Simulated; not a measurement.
# Na_Si in SiC (F-43m), charge +1, part 2 of 2

How does the lattice of SiC (F-43m) respond to Na_Si at charge +1, and which states lie at the filling edge? The model is a cell of 54 host atoms with 1 Si taken out and 1 Na put in.

Plane-wave PAW DFT, r2SCAN; relaxation and single points of a defect supercell at fixed charge in a uniform background.

So far: The structure; Relaxing the atoms, r2SCAN.

### Step 3. Single point

Level of this step: plane-wave PAW DFT, r2SCAN; single point of a charged defect supercell on the structure relaxed with r2SCAN; PAW set soft_1.

This run also reports how far each state near the gap is spread, and the spin density at the nuclei.

qp1_M2.point/input.yaml reads:

```yaml
crystal:
  checkpoint: "../qp1_M2.relax.run"
  host: checkpoint
total_charge: 1
basis:
  ecutwfc: 500
  xc_grid: 2
hamiltonian:
  xc: r2scan
  pseudopotentials: { kind: paw, paw: { folder: soft_1 } }
kpoints:
  mp_grid: { grid: [2, 2, 2], shift: [0.5, 0.5, 0.5] }
magnetization:
  spin_polarized: true
  initial_magnetization: 2
  spin_locking: { lock_magnetization: hard }
scf:
  occupations: { method: fermi_dirac, width: 0.01 }
  max_iter: 80
output:
  forces: true
  eigenvalues: true
  charged_corrections:
    epsilon: 7.06
    static_epsilon: 10.43
    defect_position: [0.333333, 0.666667, 0.666667]
  eigenstates: { localisation: true }
  populations: true
  efg: {}
checkpoint:
  read: "../qp1_M2.relax.run"
  write: "../qp1_M2.point.run"
  compress: false
  write_wavefunctions: false
  write_every: 100000
```

The run is started by

```
> dft run input.yaml --threads 4 --pin off --max-ram 7536MiB --backend cpu --events-out ev --progress --plain --runs-dir out
```

Numbers of over 12 decimals in the logs are rounded to 6 here.

Log:

```text
[...]
crystal.checkpoint: the structure is that of <dir>, a `relax` run, at its step 8: its result, under r2scan at a charge of 1 e; 54 atoms read, 0 with a starting moment; crystal.structure_sha256 for this input is
[...]
Crystal: 54 atoms, lattice volume = 558.142 Å³
Basis set: ecut = 500 eV, 14163 PW (Γ), exchange–correlation on 144×144×144 points (8 copies of the dense FFT grid, shifted against one another)
Bands: 165, of which v1, the nominal top of the filled ones, is band 110 counted from 1 (109 counted from 0)
Symmetry: 1 space group operations
[...]
k-points: 4 of 8 (time reversal used)
[...]
Stability of the state it starts from, as read at its close in the collinear treatment: not read, because the mixer in use, unlike msr1, does not test its closes by its own steps (another_mixer); its run was given moments
Starting moments: Σ|m| = 2 μB on 54 of 54 sites; this step starts from the density that it was given
[...]
SCF iter   2: F=-24918.142334 eV  HF=-24918.142334 eV  |F-HF|=9.31e-9  |Δ(HF+E_count)|=   7.42e-9  Δρ=1.17e-6 (↑1.16e-6 ↓1.17e-6)  dr2=1.54e-8  dr2_τ=2.33e-10  dr2_m=5.59e-12  M=2.000 μB ∫|m|=3.452 μB  ethr=1.23e-11  ⟨swp⟩=2.9  Hψ=2241  notcnv=0
SCF 1 converged in 2 iterations: F = -24918.142334 eV  dr2 = 1.54e-8
[...]
this state was not tested for a lower state beside it, because the mixer in use, unlike msr1, does not test its closes by its own steps (another_mixer; see scf.mixing.algorithm and scf.lower_state_search)
SCF converged after 2 iterations
Magnetization: 2.0000 μB (111.0000 up, 109.0000 down)
Absolute magnetization: 3.4637 μB (∫|ρ↑−ρ↓|, with the PAW one-centre terms)
[...]
Per-site moments (μB) at R_I (Å): [(-0.000227762, 0.777537), (0.00229741, 0.775758), (-0.000247528, 0.777604), [... 51 left out ...]
Free energy (F): -24918.142334 eV
[...]
Internal energy: -24918.142334 eV  (E = F + TS)
E sigma→0 (E₀):  -24918.142334 eV
Fermi energy:    9.467409 (↑ 9.753061, ↓ 9.276577) eV
[...]
--- Forces (eV/Å), atoms counted from 1 ---
  atom   1  Si    -0.00053929     0.00038438    -0.00073078
  atom   2  C     -0.00012355     0.00013397     0.00041559
  [... 2 atoms left out ...]
  atom   5  Si     0.00022449     0.00015166    -0.00132637
  [... 12 atoms left out ...]
  atom  18  C      0.00058164     0.00099834    -0.00081377
  [... 2 atoms left out ...]
  atom  21  Si    -0.00113577     0.00229799    -0.00113294
  [... 1 atom left out ...]
  atom  23  Si    -0.00188074     0.00014151    -0.00126593
  [... 6 atoms left out ...]
  atom  30  C      0.00092124    -0.00020883    -0.00216461
  atom  31  Si    -0.00023909    -0.00007193     0.00059499
  [... 2 atoms left out ...]
  atom  34  C      0.00109454    -0.00138663     0.00054520
  atom  35  Na    -0.00050871     0.00120969    -0.00015599
  atom  36  C      0.00134372    -0.00088780     0.00006976
  [... 16 atoms left out ...]
  atom  53  Si     0.00067300     0.00011420     0.00069388
  [... 1 atom left out ...]
  max |Σ_I F_I| component: 7.93e-3 eV/Å
--- PAW observables at the nuclei: V_zz in 10²¹ V/m², potentials from the cell's mean, atoms counted from 1 ---
  [... 8 lines on atoms farther from the defect left out ...]
  atom   5  Si V_zz =    -1.212786   η = 0.8261   by run symmetry: allowed
            electrostatic potential = -1361.503192 V   contact ρ = 12850.584106 e/Å³   contact ρ_s (e/Å³): all electrons -0.308881, valence -0.290563
  [... 24 lines on atoms farther from the defect left out ...]
  atom  18  C  V_zz =    +3.218572   η = 0.0157   by run symmetry: allowed
[...]
atom  21  Si V_zz =    -1.210165   η = 0.8246   by run symmetry: allowed
[...]
atom  23  Si V_zz =    -1.225758   η = 0.9942   by run symmetry: allowed
[...]
atom  30  C  V_zz =    +4.622910   η = 0.0119   by run symmetry: allowed
[...]
atom  31  Si V_zz =    -1.012338   η = 0.2736   by run symmetry: allowed
[...]
atom  34  C  V_zz =    +3.218777   η = 0.0159   by run symmetry: allowed
[...]
atom  35  Na V_zz =    +0.530352   η = 0.0852   by run symmetry: allowed
[...]
atom  36  C  V_zz =    +3.235435   η = 0.0146   by run symmetry: allowed
[...]
atom  53  Si V_zz =    -1.013390   η = 0.2737   by run symmetry: allowed
[...]
--- Charged-cell corrections in eV (Makov–Payne, q = +1.000 e, ε = 7.060 of the electrons, 10.430 with the ions) ---
[...]
E_corr1          = +0.357746  (monopole, q²α_M/2εL)
  F Makov-Payne    = n/a  (the rows are of the electrons' constant alone; dft place-levels tells what screens the charge)
[...]
--- Band table (eV; the first three rows and the last of 8) ---
[...]
[... further k-points left out ...]
--- Löwdin populations: 54 sites ---
  site symbol       q [e]    m [muB]
     0     Si      2.9314    -0.0007
     1      C      4.9604     0.0038
  [... 2 atoms left out ...]
     4     Si      2.9422    -0.0342
  [... 12 atoms left out ...]
    17      C      4.8438     0.7350
  [... 2 atoms left out ...]
    20     Si      2.9422    -0.0341
  [... 1 atom left out ...]
    22     Si      2.9413    -0.0336
  [... 6 atoms left out ...]
    29      C      4.8081    -0.5260
    30     Si      2.9419    -0.0236
  [... 2 atoms left out ...]
    33      C      4.8438     0.7351
    34     Na      8.2268     0.0335
    35      C      4.8480     0.7190
  [... 16 atoms left out ...]
    52     Si      2.9419    -0.0236
  [... 1 atom left out ...]
  spilling = 0.009705 (of n_electrons = 220.000000)
```

Elapsed: 43 s, on 4 threads of Arm Neoverse V2, shared host; peak memory 2.8 GiB.

From eigenstates.tsv, first k-point; energies on the run's zero. The participation number counts the atoms that a state is spread over, of 54; bands count from 0.

```
spin  band  energy (eV)  occupation  participation  largest share on  share
down   103        8.424        1.00           36.2               C10   0.05
down   104        8.439        1.00           33.7               C20   0.06
down   105        8.572        1.00           36.7               C36   0.05
down   106        8.578        1.00           36.7               C24   0.05
down   107        9.013        1.00           34.9               C14   0.05
down   108        9.015        1.00           35.3               C10   0.05
down   109       10.073        0.00           10.9               C30   0.21
down   110       10.824        0.00            7.3               C36   0.31
down   111       11.191        0.00            5.8               C18   0.28
down   112       12.251        0.00           48.6               C36   0.03
down   113       12.267        0.00           48.7               Si9   0.03
  up   105        8.480        1.00           34.6               C44   0.06
  up   106        8.516        1.00           37.2               C16   0.05
  up   107        8.880        1.00           30.7               C10   0.06
  up   108        8.953        1.00           32.5               C36   0.09
  up   109        9.082        1.00           12.6               C36   0.24
  up   110        9.403        1.00           11.6               C18   0.18
  up   111       10.508        0.00            4.2               C30   0.47
  up   112       12.170        0.00           49.4               Si9   0.03
  up   113       12.258        0.00           48.3               Si9   0.03
  up   114       12.259        0.00           48.4               Si9   0.03
  up   115       12.964        0.00           44.7              Si29   0.04
```

Under r2SCAN at the first k-point of a 2×2×2 shifted mesh, the highest filled state is spin up, spread over 12 of 54 atoms, and the lowest empty one, 0.67 eV above it, is spin down, spread over 11 of 54 atoms.

Löwdin populations of the atoms near the centre, and their excess over far atoms of the same element, which can also hold differences between inequivalent host sites (the log counts sites from 0):

```
atom  distance from the centre (Å)  electrons  excess
Na35                          0.03      8.227       -
 C36                          2.19      4.848  -0.100
 C18                          2.19      4.844  -0.104
 C34                          2.20      4.844  -0.104
 C30                          2.24      4.808  -0.140
Si23                          3.10      2.941   0.012
Si31                          3.11      2.942   0.012
Si53                          3.11      2.942   0.012
```

The largest moments in the atoms' spheres: C34 0.38, C18 0.38, C36 0.37, C30 -0.27, C50 0.07, C54 0.07 μB.

Isotropic hyperfine couplings from the contact spin densities (Fermi contact term with core polarisation, no dipolar part), the largest:

```
atom  isotope  distance from the centre (Å)  contact spin density (e/Å³)  A (MHz)
Na35     23Na                          0.03                         1.19    104.0
 C36      13C                          2.19                        0.593     49.4
 C34      13C                          2.20                        0.578     48.1
 C18      13C                          2.19                        0.578     48.1
 C30      13C                          2.24                       -0.297    -24.7
 Si5     29Si                          3.11                       -0.309     20.3
Si21     29Si                          3.11                       -0.309     20.3
Si23     29Si                          3.10                       -0.300     19.7
 C50      13C                          4.75                        0.211     17.6
 C54      13C                          4.75                        0.208     17.4
```

From the caveats of place-levels on the r2SCAN run of this state at a 2×2×2 shifted mesh, each cut to its opening words:

- charge +1 (2 μB): its alignment with the host at atomic sites is doubtful: the mean over the far sites moves by -0.0688 eV from their farther parts to their nearer, more than [...]
- charge +1 (2 μB): flagged: stability check not made

### Step 4. What came out

- charge: +1
- total moment: 2.00 μB, locked in the input
- energy gained in the first finished relaxation of this state as set up: 5.59 eV, from the randomly displaced start
- largest displacement from the ideal sites: 0.35 Å
- neighbours of Na35: C 2.20, C 2.20, C 2.20, C 2.21, Si 3.10, Si 3.10, Si 3.10, Si 3.11, Si 3.11, Si 3.11, Si 3.11, Si 3.11, Si 3.11, Si 3.13 Å
- correction by place-levels, image charge and alignment (r2SCAN): 0.05 eV
- move of Na35 off its site: 0.03 Å
- highest filled state at the first k-point: spin up, spread over 12 of 54 atoms
- lowest empty state at the first k-point: 0.67 eV above it, spin down, spread over 11 of 54 atoms
- largest moment in an atom's sphere: 0.38 μB on C34; 2 others come within a tenth of that
- largest contact hyperfine coupling: 104 MHz (23Na, Na35)

What this shows: At charge +1 the cell relaxes by 5.59 eV from its start (a figure that depends in part on that start) in its first finished relaxation; after the last one (r2SCAN) atoms stand up to 0.35 Å from the ideal sites; at the first k-point the highest filled state is spread over 12 of 54 atoms and the lowest empty one lies 0.67 eV above it. place-levels (r2SCAN) holds charge +1 at 2 μB (lowest) and 0 μB (0.07 eV over the lowest), and puts (+1/0) at 0.32 eV above the valence top, with a gap of 1.71 eV. The energy fell by 5.587 eV from the randomly displaced start; against the sites as typed, C30 ends farthest off, by 0.35 Å, once the mean shift is taken out. Against a neutral run at the same places, place-levels reads the difference in charge as narrow (1.12 Å where it is widest against the cell, wide from 1.31 Å); the carrier so read can be that of either run. Limits: r2SCAN makes the gap too small and tends to spread out bound carriers.

[Logs are printed without paths, hosts, clocks, repeated set-up lines and the standing remarks that a program may print on its own settings, such as how far it seeks lower states.]

[Hosts, paths, dates, database ids (printed as entryN), source tags and the programs' standing remarks are cut or masked in the printed files.]

[A defect's name tells the site on which it was built; relaxed atoms can leave that site.]

[For some hosts the program warned that the k-mesh of the response run may be too coarse for force constants and the static dielectric constant; such warnings are not shown here.]
